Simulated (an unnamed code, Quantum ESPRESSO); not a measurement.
# Angle-resolved view of bilayer H-MoS2, part 2 of 6

Wanted: the bands by layer, the work function or ionisation potential, and valence spectra of bilayer H-MoS2.

From the literature, measured:
- Band energy, valence band maximum at Gamma relative to Fermi level, bilayer: -1.25 eV (ARPES; CVD bilayer flake transferred onto epitaxial graphene on SiC; 300 K; Referenced to the Fermi level, so depends on doping and band alignment with the graphene/SiC substrate). “Large area molybdenum disulphide- epitaxial graphene vertical Van der Waals heterostructures”, 2016, pmc:4894673.
- Spin–orbit splitting, A-B exciton energy separation at K, 6 degree twisted bilayer: 150 meV (photoluminescence; artificially stacked bilayer encapsulated in hBN; 5 K; exciton energy difference, only roughly the valence-band spin-orbit splitting; artificially stacked 6 degree twisted bilayer, not ideal 3R). “The optical response of artificially twisted MoS2 bilayers”, 2021, pmc:8382769.
- Band energy, upper valence subband at Gamma (VB maximum), binding energy against Fermi level (approximate): 1.3 eV (ARPES; MBE-grown, nominal 1.4 ML, bilayer growth on graphene/Ir(111); 20 K; Mixed-thickness sample (1.4 ML total coverage); relative to the substrate-dependent Fermi level). “Narrow photoluminescence peak of epitaxial MoS2 on graphene/Ir(111)”, 2018, arxiv:1809.01886.

The unnamed code and Quantum ESPRESSO 7.5; DFT, PBE, plane-wave PAW, default files, scalar-relativistic (the session's first sound run).

So far, gap on the k-mesh (eV): step 2 (the crystal that the slab is cut from) 0.953.

## 3. Layer-resolved bands, DOS and potential

System of this step: MoS2. The cell holds 6 atoms: 4 S and 2 Mo. Cell: a = 3.160 Å, b = 3.160 Å, c = 24.231 Å, α = 90.0°, β = 90.0°, γ = 120.0°. It derives from MoS2. How the cell was made: sheets cut from a layered crystal; 2 sheets. Regions: L1, 1 atom (1 S); L2, 1 atom (1 Mo); L3, 1 atom (1 S); rest, 3 atoms (2 S and 1 Mo). Vacuum lies along c.

The main run: bands along the zone's path, each state's share in the top and middle regions, the DOS and the planar potential.

input.yaml reads:

```yaml
crystal:
  lattice:
    - [3.16, 0.0, 0.0]
    - [-1.58, 2.736640276, 0.0]
    - [0.0, 0.0, 24.23115]
  atoms:
    - { symbol: S, position: [0.6666666667, 0.3333333333, 0.6882598039] }
    - { symbol: Mo, position: [0.3333333333, 0.6666666667, 0.6236715211] }
    - { symbol: S, position: [0.6666666667, 0.3333333333, 0.5592435503] }
    - { symbol: S, position: [0.0, 0.0, 0.4407042708] }
    - { symbol: Mo, position: [0.6666666667, 0.3333333333, 0.37619758] }
    - { symbol: S, position: [0.0, 0.0, 0.311669469] }
kpoints:
  mp_grid: { grid: [12, 12, 1] }
scf:
  occupations: { method: fermi_dirac, width: 0.02 }
  n_extra_bands: 8
hamiltonian:
  xc: pbe
  pseudopotentials: { kind: paw }
output:
  forces: true
  write_potential: true
  volumetric_format: []
  efg: { contact_densities: true }
  dos:
    projected: true
    de: 0.05
    e_range: [-30, 12]
    method: { smearing: { sigma: 0.12, scheme: gaussian } }
  eigenstates:
    kpoints:
      - [0.33333333, 0.33333333, 0.0]
      - [0.31666667, 0.31666667, 0.0]
      - [0.3, 0.3, 0.0]
      - [0.28333333, 0.28333333, 0.0]
      - [0.26666667, 0.26666667, 0.0]
      - [0.25, 0.25, 0.0]
      # [... 40 more points ...]
      - [0.36666667, 0.26666667, 0.0]
      - [0.35, 0.3, 0.0]
    e_range: [-8.0, 6.0]
    unfold:
      supercell_matrix: [[1, 0, 0], [0, 1, 0], [0, 0, 1]]
      layers:
        axis: 3
        edges: [0.146593, 0.408579, 0.408679, 0.591357, 0.591457, 0.853336]
```

Launch:

```console
dft run input.yaml --threads 4 --pin off --max-ram 12288MiB --backend cpu --events-out ev --progress --plain --runs-dir out
```

Numbers of over 12 decimals in the logs are rounded to 6 here.

What it wrote:

```text
[...]
Crystal: 6 atoms, lattice volume = 209.546 Å³
Basis set: ecut = 420 eV, 4053 PW (Γ), exchange–correlation on 48×48×324 points (8 copies of the dense FFT grid, shifted against one another)
Bands: 34, of which v1, the nominal top of the filled ones, is band 26 counted from 1 (25 counted from 0)
Symmetry: 6 space group operations
[...]
k-points: 19 of 144 (time reversal used)
[...]
SCF iter   1: F=—  HF=-13525.535939 eV  |F-HF|=—  |Δ(HF+E_count)|=         —  Δρ=4.22e-3  dr2=8.02e-2  ethr=1.77e-3  ⟨swp⟩=12.1  Hψ=3814  notcnv=0
[...]
SCF iter  10: F=-13525.544965 eV  HF=-13525.544965 eV  |F-HF|=9.97e-8  |Δ(HF+E_count)|=   1.27e-8  Δρ=4.84e-6  dr2=4.08e-8  ethr=1.92e-10  ⟨swp⟩=15.7  Hψ=5735  notcnv=0
SCF 1 converged in 10 iterations: F = -13525.544965 eV  dr2 = 4.08e-8
[...]
NSCF: frozen V_eff on 48 k-points
WARN: The output density's exchange-correlation potential varies sharply where the density is thin. Do not read a vacuum level from v_tot or v_xc, or from such a field of the output density. On a cell that repeats whose density bears no net charge and no dipole along the vacuum's axis use v_es (v_loc + v_h of the components); under efield.dipole_correction with no amplitude use v_es + v_field, which holds any externa [...]
SCF converged after 10 iterations
Free energy (F): -13525.544965 eV
[...]
Internal energy: -13525.544965 eV  (E = F + TS)
E sigma→0 (E₀):  -13525.544965 eV
Fermi energy:    3.465284 eV
[...]
--- Forces (eV/Å), atoms counted from 1 ---
  atom   1  S      0.00000000    -0.00000000     0.12650462
  atom   2  Mo     0.00000000    -0.00000000     0.08085572
  atom   3  S      0.00000000    -0.00000000     0.02088520
  atom   4  S      0.00000000    -0.00000000    -0.03235218
  atom   5  Mo    -0.00000000    -0.00000000    -0.06132555
  atom   6  S     -0.00000000    -0.00000000    -0.13458199
  max |Σ_I F_I| component: 1.42e-5 eV/Å
[...]
atom   1  S  V_zz =    -5.622797   η = 0.0000   by run symmetry: allowed
            electrostatic potential = -1628.182027 V   contact ρ = 19771.200203 e/Å³
  atom   2  Mo V_zz =    -7.448599   η = 0.0000   by run symmetry: allowed
            electrostatic potential = -6342.629532 V   contact ρ = 595254.799033 e/Å³
  atom   3  S  V_zz =    -5.183577   η = 0.0000   by run symmetry: allowed
            electrostatic potential = -1628.171957 V   contact ρ = 19771.416042 e/Å³
  atom   4  S  V_zz =    -4.957677   η = 0.0000   by run symmetry: allowed
            electrostatic potential = -1628.096851 V   contact ρ = 19771.605165 e/Å³
  atom   5  Mo V_zz =    -7.375612   η = 0.0000   by run symmetry: allowed
            electrostatic potential = -6342.557427 V   contact ρ = 595254.876290 e/Å³
  atom   6  S  V_zz =    -5.639085   η = 0.0000   by run symmetry: allowed
            electrostatic potential = -1628.105699 V   contact ρ = 19771.203219 e/Å³
--- Band table (eV; the first three rows and the last of 19) ---
  k-point 0: bands = [... 22 lower, 0.8876, 1.0996, 2.0898, 2.9097, 5.0831, 5.0831, 5.1783, 5.1783, ... 4 higher]
  k-point 1: bands = [... 22 lower, 0.9924, 1.4282, 2.0711, 2.7471, 4.9787, 5.0450, 5.0992, 5.1637, ... 4 higher]
  k-point 2: bands = [... 22 lower, 1.0186, 1.4854, 1.9178, 2.2491, 4.5614, 4.8020, 4.9040, 4.9434, ... 4 higher]
  k-point 18: bands = [... 22 lower, 0.0752, 0.2423, 2.2845, 2.3681, 4.0396, 4.1087, 5.3011, 5.3090, ... 4 higher]
```

The job ended after 12 s (4 threads of Arm Neoverse V2, shared host; peak memory 0.62 GiB; 46 s of CPU time).

This step gave:

```
free energy       : -13525.5450 eV
Fermi energy      : 3.465 eV
gap on the k-mesh : 1.130 eV
```

A(k,E), total over k along the path and E. Zero: valence-band maximum.

Values in eV⁻¹, 12 rows by 16 columns, each cell a mean:
```
1.1 2.2 4.0 4.2 5.6 6.4 5.3 6.0 6.1 4.5 3.6 4.0 4.0 3.6 1.4 1.0
2.3 1.6 1.4 2.0 1.3 0.3 0.2 0.2 0.6 1.4 1.3 0.7 0.5 0.5 1.6 2.3
0.2 0.1 0.1 0.2 0.2 0.2 0.7 0.4 0.2 0.1 0.1 0.1 0.1 0.1 0.1 0.2
2.1 0.6 0.2 0.2 0.7 1.5 1.2 1.4 1.2 0.2 0.1 0.2 0.2 0.3 1.1 2.1
0.4 1.9 2.4 3.3 3.2 2.1 1.2 1.7 2.4 2.8 1.9 3.0 3.6 2.3 1.3 0.3
0.3 1.4 2.3 1.9 1.3 2.9 5.3 4.2 2.0 3.2 4.6 2.9 2.1 2.7 0.7 0.3
2.4 1.3 1.9 2.3 4.1 4.5 3.9 3.9 4.7 3.2 1.3 1.4 1.5 2.1 3.0 2.4
2.8 4.2 2.5 2.7 3.3 3.4 2.4 3.0 3.4 1.6 2.1 2.3 2.3 2.3 3.6 3.0
4.0 2.8 3.4 4.3 2.0 0.2 0.1 0.2 0.9 3.5 3.3 2.2 2.0 2.1 2.4 3.8
2.6 1.5 2.5 1.4 1.1 0.2 0.1 0.2 0.6 1.3 1.8 2.6 2.7 2.0 0.8 2.6
2.5 3.3 1.9 1.2 1.4 1.6 1.2 1.4 1.6 1.3 2.1 2.0 1.4 2.7 4.2 2.6
0.2 0.1 0.1 0.1 0.1 0.7 1.1 1.0 0.3 0.1 0.1 0.6 1.5 0.8 0.2 0.2
```
Columns: k along the path (Å⁻¹) from 0 to 3.14; rows upwards: E (eV) from -7.14 to 2.32.

A(k,E), top over k along the path and E. Zero: valence-band maximum.

Values in eV⁻¹, 12 rows by 16 columns, each cell a mean:
```
0.35 0.89 1.69 1.66 2.12 2.09 1.54 1.83 2.18 1.74 1.55 1.78 1.79 1.48 0.61 0.33
1.00 0.58 0.48 0.70 0.38 0.10 0.07 0.08 0.18 0.42 0.40 0.23 0.16 0.17 0.60 1.00
0.08 0.05 0.05 0.06 0.05 0.08 0.20 0.13 0.05 0.05 0.04 0.04 0.04 0.04 0.05 0.08
0.92 0.31 0.07 0.07 0.25 0.47 0.41 0.46 0.40 0.09 0.05 0.06 0.08 0.15 0.59 0.94
0.12 0.72 0.97 1.27 1.15 0.80 0.45 0.65 0.90 1.01 0.82 1.18 1.32 0.85 0.42 0.11
0.10 0.50 0.69 0.53 0.38 1.02 1.89 1.49 0.66 1.09 1.54 0.94 0.67 0.95 0.29 0.10
0.69 0.33 0.65 0.75 1.56 1.69 1.60 1.56 1.75 1.12 0.38 0.34 0.37 0.53 0.85 0.71
1.00 1.50 0.86 0.98 1.18 1.21 0.74 1.01 1.26 0.55 0.68 0.80 0.81 0.78 1.15 1.05
1.21 0.75 1.05 1.40 0.67 0.08 0.05 0.06 0.28 1.19 1.14 0.81 0.80 0.79 0.80 1.16
0.79 0.62 0.85 0.56 0.46 0.10 0.05 0.06 0.27 0.53 0.56 0.79 0.81 0.68 0.29 0.78
0.75 0.90 0.56 0.34 0.43 0.60 0.52 0.55 0.55 0.39 0.67 0.64 0.46 0.74 1.24 0.76
0.05 0.04 0.03 0.03 0.04 0.21 0.33 0.29 0.09 0.03 0.04 0.14 0.36 0.17 0.05 0.05
```
Columns: k along the path (Å⁻¹) from 0 to 3.14; rows upwards: E (eV) from -7.14 to 2.32.

A(k,E), middle over k along the path and E. Zero: valence-band maximum.

Ten even steps from '_' (0.02 eV⁻¹) to '@' (3.27 eV⁻¹), each cell a mean:
```
........::::::--==##@@@@%%@@@@%%++::..__............______..
______......::--==--..______..::--------::..______....______
..............::..________________....__________________....
____________________________________________________________
____________________________________________________________
____________________..::::::..______________________________
..________________::..______..::..________________________..
____..________..::..............::..____________..::....____
______....::--==::....______......::::....--====::__________
________::==--::::::::::--::::::::::::==++==--::--__________
____..--::__________--++++++--::..--++==::::::::--==..______
----::____--------==::..__..::--++--....::::::::::==++==----
..____..--..__..==----++++++----::----..____________::......
====--++::..::==::::--......----::..__::--::........::++====
::--++----::------::__________..--::..____..::::::--------::
--========++++--..______________..--==--::............::----
==..____..--..______________________::----::::::::::::::::==
++::__..--__....________________________::==--::::..____::++
..--**++--::::..__..__________..__....::....::::----==++--..
==--::::..____..::..__________........::----......--++======
____________________............__________..--==--::________
____________________________________________________________
```
Columns: k along the path (Å⁻¹) from 0 to 3.14; rows upwards: E (eV) from -7.14 to 2.32.

Peaks of A(k,E) at the labelled points: for each region the eleven nearest the zero at most, each over 6 % of that point's highest, and the highest may be left out; weight and spread sum the levels within three half widths or 0.3 eV, so near peaks share levels. Peaks of the spectral function, the first 40 of 74 rows:

| point | weight on | E (eV) | A (1/eV) | weight near the peak | rms spread of levels (eV) |
| --- | --- | --- | --- | --- | --- |
| K | total | -5.24 | 5.969 | 2 | 0.052 |
| K | total | -4.74 | 8.274 | 2 | 0.009 |
| K | total | -4.16 | 7.484 | 2 | 0.026 |
| K | total | -3.5 | 7.178 | 2 | 0.031 |
| K | total | -2.82 | 4.919 | 2 | 0.084 |
| K | total | -2.66 | 4.832 | 2 | 0.084 |
| K | total | -0.58 | 6.309 | 2 | 0.042 |
| K | total | 1.16 | 6.759 | 2 | 0.035 |
| K | top | -6.04 | 2.457 | 0.614 | 0.003 |
| K | top | -5.22 | 2.162 | 0.528 | 0.017 |
| K | top | -4.74 | 2.605 | 0.627 | 0.005 |
| K | top | -4.2 | 2.459 | 0.613 | 0.016 |
| K | top | -3.48 | 2.792 | 0.759 | 0.028 |
| K | top | -2.66 | 2.324 | 0.586 | 0.028 |
| K | top | -0.54 | 3.496 | 0.875 | 0.002 |
| K | top | 1.2 | 3.505 | 0.875 | 0.001 |
| K | middle | -5.24 | 2.72 | 0.933 | 0.052 |
| K | middle | -4.74 | 2.973 | 0.716 | 0.009 |
| K | middle | -4.16 | 2.274 | 0.601 | 0.026 |
| K | middle | -3.48 | 2.909 | 0.818 | 0.031 |
| K | middle | -2.82 | 1.7 | 0.727 | 0.083 |
| K | middle | -2.66 | 1.847 | 0.727 | 0.083 |
| K | middle | -0.58 | 0.774 | 0.243 | 0.042 |
| K | middle | 1.16 | 0.838 | 0.246 | 0.035 |
| Γ | total | -6.62 | 4.056 | 1 | 0 |
| Γ | total | -5.98 | 4.053 | 1 | 0 |
| Γ | total | -3.18 | 14.01 | 5 | 0.081 |
| Γ | total | -2.06 | 13.57 | 5 | 0.105 |
| Γ | total | -1.82 | 5.728 | 5 | 0.105 |
| Γ | total | -0.82 | 4.142 | 1 | 0 |
| Γ | total | 0 | 4.088 | 1 | 0 |
| Γ | total | 2.26 | 13.56 | 8 | 0.142 |
| Γ | top | -6.62 | 1.212 | 0.296 | 0 |
| Γ | top | -5.98 | 1.768 | 0.439 | 0 |
| Γ | top | -3.14 | 6.727 | 1.896 | 0.053 |
| Γ | top | -2.02 | 5.903 | 1.82 | 0.087 |
| Γ | top | -1.82 | 2.309 | 1.82 | 0.087 |
| Γ | top | -0.82 | 1.57 | 0.38 | 0 |
| Γ | top | 0 | 1.176 | 0.285 | 0 |
| Γ | top | 2.28 | 4.729 | 2.679 | 0.132 |

The DOS has structure finer than the step of the table below, so its rows give means over 0.5 eV, whole bins alone (the curve runs from -16.6 to 2.08 eV). Peaks (eV: height): total -12.72: 9.65, -4.42: 7.77, -3.72: 8.89, 1.98: 9.12; S 3p -5.92: 4.29, -4.42: 4.65, -3.72: 5.44, -2.32: 4.94; Mo 4d -5.92: 2.40, -3.72: 3.10, -1.32: 3.78, 1.78: 5.80; S 3s -12.72: 7.79; Mo 5p* -4.42: 0.155, -2.22: 0.150, -1.32: 0.148, 1.98: 0.286.

* holds the states left over by the projection beside any projected weight of its own. DOS against E, zero at the valence-band maximum; means over each step; values in states/eV/cell:

| E (eV) | total | S 3p | Mo 4d | S 3s | Mo 5p* | Mo 5s |
| --- | --- | --- | --- | --- | --- | --- |
| -15.5 | 0 | 0 | 0 | 0 | 0 | 1.2e-6 |
| -15.0 | 0.142 | 0.00190 | 5.3e-4 | 0.0791 | 2.2e-4 | 0.0601 |
| -14.5 | 0.915 | 0.0245 | 0.00797 | 0.535 | 0.00407 | 0.342 |
| -14.0 | 1.20 | 0.0492 | 0.0281 | 0.774 | 0.0108 | 0.332 |
| -13.5 | 2.51 | 0.0997 | 0.128 | 1.98 | 0.0311 | 0.274 |
| -13.0 | 6.54 | 0.193 | 0.742 | 5.33 | 0.0684 | 0.198 |
| -12.5 | 4.69 | 0.0729 | 0.775 | 3.77 | 0.0290 | 0.0308 |
| -12.0 | 0.00905 | 7.5e-5 | 0.00169 | 0.00724 | 2.8e-5 | 7.5e-6 |
| -11.5 | 0 | 0 | 0 | 0 | 0 | 0 |
| -11.0 | 0 | 0 | 0 | 0 | 0 | 0 |
| -10.5 | 0 | 0 | 0 | 0 | 0 | 0 |
| -10.0 | 0 | 0 | 0 | 0 | 0 | 0 |
| -9.5 | 0 | 0 | 0 | 0 | 0 | 0 |
| -9.0 | 0 | 0 | 0 | 0 | 0 | 0 |
| -8.5 | 0 | 0 | 0 | 0 | 0 | 0 |
| -8.0 | 0 | 0 | 0 | 0 | 0 | 0 |
| -7.5 | 0 | 0 | 0 | 0 | 0 | 0 |
| -7.0 | 0.00672 | 0.00417 | 0.00181 | 3.2e-4 | 8.5e-5 | 3.3e-4 |
| -6.5 | 1.32 | 0.865 | 0.312 | 0.0443 | 0.0199 | 0.0777 |
| -6.0 | 5.15 | 3.17 | 1.63 | 0.0927 | 0.0793 | 0.177 |
| -5.5 | 4.78 | 3.00 | 1.49 | 0.114 | 0.0775 | 0.0962 |
| -5.0 | 2.32 | 1.53 | 0.643 | 0.0848 | 0.0380 | 0.0238 |
| -4.5 | 6.41 | 3.87 | 1.73 | 0.459 | 0.128 | 0.222 |
| -4.0 | 5.37 | 3.27 | 1.71 | 0.211 | 0.0885 | 0.0899 |
| -3.5 | 5.32 | 3.21 | 1.92 | 0.0923 | 0.0886 | 0.0179 |
| -3.0 | 3.81 | 2.20 | 1.46 | 0.0480 | 0.0837 | 0.0189 |
| -2.5 | 6.31 | 4.18 | 1.83 | 0.171 | 0.116 | 0.0151 |
| -2.0 | 5.07 | 3.89 | 0.936 | 0.111 | 0.119 | 0.0170 |
| -1.5 | 5.07 | 2.63 | 2.20 | 0.0785 | 0.112 | 0.0479 |
| -1.0 | 4.08 | 1.32 | 2.59 | 0.0509 | 0.0913 | 0.0315 |
| -0.5 | 0.810 | 0.246 | 0.530 | 0.0192 | 0.0115 | 0.00373 |
| 0.0 | 0.160 | 0.0700 | 0.0796 | 0.00750 | 0.00258 | 5.8e-4 |
| 0.5 | 3.2e-4 | 1.4e-4 | 1.6e-4 | 1.3e-5 | 5.7e-6 | 1.4e-6 |
| 1.0 | 0.548 | 0.174 | 0.336 | 0.00953 | 0.0199 | 0.00879 |
| 1.5 | 5.52 | 1.63 | 3.60 | 0.0623 | 0.159 | 0.0583 |

This run's widths, added to any smearing of the DOS itself: Gaussian 0.6 eV, Lorentzian 0.05 eV plus 0.03 an eV of depth. Intensity against binding energy, zero at the valence-band maximum; values in % of the maximum within 13 eV:

| binding energy (eV) | 21.2 eV | 40.8 eV | 1253.6 eV | 1486.7 eV | 8047.8 eV |
| --- | --- | --- | --- | --- | --- |
| -1.0 | 0.786 | 0.725 | 0.498 | 0.448 | 0.152 |
| -0.5 | 1.43 | 1.38 | 0.876 | 0.783 | 0.234 |
| 0.0 | 5.76 | 6.20 | 3.45 | 3.07 | 0.772 |
| 0.5 | 28.2 | 32.7 | 16.4 | 14.5 | 2.94 |
| 1.0 | 83.5 | 91.3 | 48.2 | 42.7 | 8.45 |
| 1.5 | 89.0 | 77.4 | 49.5 | 43.7 | 9.33 |
| 2.0 | 82.2 | 53.6 | 42.3 | 37.2 | 8.80 |
| 2.5 | 93.0 | 69.6 | 50.2 | 44.3 | 10.5 |
| 3.0 | 74.6 | 62.4 | 40.9 | 36.0 | 7.78 |
| 3.5 | 91.4 | 76.4 | 49.6 | 43.7 | 9.82 |
| 4.0 | 93.6 | 75.0 | 53.8 | 47.9 | 14.3 |
| 4.5 | 79.8 | 61.9 | 48.8 | 43.8 | 16.1 |
| 5.0 | 54.2 | 40.6 | 31.0 | 27.6 | 8.52 |
| 5.5 | 71.8 | 56.5 | 39.2 | 34.7 | 9.15 |
| 6.0 | 67.2 | 52.0 | 37.5 | 33.2 | 9.12 |
| 6.5 | 26.0 | 19.0 | 15.1 | 13.4 | 4.32 |
| 7.0 | 5.67 | 4.30 | 3.57 | 3.21 | 1.23 |
| 7.5 | 2.06 | 1.78 | 1.55 | 1.42 | 0.694 |
| 8.0 | 1.22 | 1.20 | 1.15 | 1.08 | 0.650 |
| 8.5 | 0.841 | 0.975 | 1.05 | 0.999 | 0.708 |
| 9.0 | 0.624 | 0.901 | 1.09 | 1.05 | 0.837 |
| 9.5 | 0.486 | 0.931 | 1.25 | 1.22 | 1.05 |
| 10.0 | 0.391 | 1.08 | 1.57 | 1.54 | 1.42 |
| 10.5 | 0.323 | 1.41 | 2.18 | 2.16 | 2.05 |
| 11.0 | 0.271 | 2.16 | 3.46 | 3.44 | 3.34 |
| 11.5 | - | 4.32 | 6.94 | 6.91 | 6.75 |
| 12.0 | - | 14.7 | 22.9 | 22.8 | 22.1 |
| 12.5 | - | 47.6 | 77.2 | 76.9 | 75.3 |
| 13.0 | - | 52.2 | 94.9 | 95.0 | 96.1 |
| 13.5 | - | 26.5 | 54.2 | 54.6 | 57.7 |
| 14.0 | - | 12.2 | 27.2 | 27.5 | 30.6 |
| 14.5 | - | 6.49 | 15.4 | 15.6 | 18.1 |
| 15.0 | - | 2.97 | 6.97 | 7.07 | 8.22 |
| 15.5 | - | 1.40 | 2.96 | 2.99 | 3.32 |
| 16.0 | - | 0.870 | 1.71 | 1.72 | 1.84 |
| 16.5 | - | 0.620 | 1.17 | 1.17 | 1.23 |

Maxima picked by a test of local sharpness, so broad peaks and shoulders can be missing; peaks within 0.45 eV of a curve's cut are left out. Valence peaks, by row:

| photon energy (eV) | binding energy (eV) | height (% of the maximum within 13 eV) | main shell | its share (%) |
| --- | --- | --- | --- | --- |
| 21.2 | 5.694 | 77.29 | Mo 4d | 51.23 |
| 21.2 | 3.744 | 100 | Mo 4d | 52.92 |
| 21.2 | 2.394 | 94.69 | S 3p | 54.38 |
| 21.2 | 1.244 | 97.73 | Mo 4d | 70.97 |
| 40.8 | 12.79 | 57.69 | S 3s | 60.84 |
| 40.8 | 5.694 | 61.03 | Mo 4d | 87.99 |
| 40.8 | 3.694 | 81.84 | Mo 4d | 88.33 |
| 40.8 | 2.494 | 69.75 | Mo 4d | 86.57 |
| 40.8 | 1.194 | 100 | Mo 4d | 94.71 |
| 1254 | 12.84 | 100 | S 3s | 88.65 |
| 1254 | 5.744 | 42.54 | Mo 4d | 57.67 |
| 1254 | 3.794 | 55.34 | Mo 4d | 58.4 |
| 1254 | 2.444 | 50.61 | Mo 4d | 53.48 |
| 1254 | 1.244 | 55.98 | Mo 4d | 76.78 |
| 1487 | 12.84 | 100 | S 3s | 89.81 |
| 1487 | 5.744 | 37.63 | Mo 4d | 57.88 |
| 1487 | 3.794 | 48.98 | Mo 4d | 58.56 |
| 1487 | 2.444 | 44.61 | Mo 4d | 53.83 |
| 1487 | 1.244 | 49.53 | Mo 4d | 77.04 |
| 8048 | 12.84 | 100 | S 3s | 96.69 |
| 8048 | 5.744 | 9.95 | Mo 4d | 34.6 |
| 8048 | 4.344 | 16.88 | S 3s | 51.71 |
| 8048 | 2.394 | 10.7 | S 3s | 36.44 |
| 8048 | 1.294 | 10.16 | Mo 4d | 58.35 |

[end of part 2 of 6]

[Logs are printed without paths, hosts, clocks, repeated set-up lines and the standing remarks that a program may print on its own settings, such as how far it seeks lower states.]

[Hosts, paths, dates, database ids (printed as entryN), source tags and the programs' standing remarks are cut or masked in the printed files.]

[Maps of the electrostatic potential energy from the unnamed code leave out the sawtooth potential of an applied field or a dipole correction, so their vacuum need not be flat; work functions include it.]
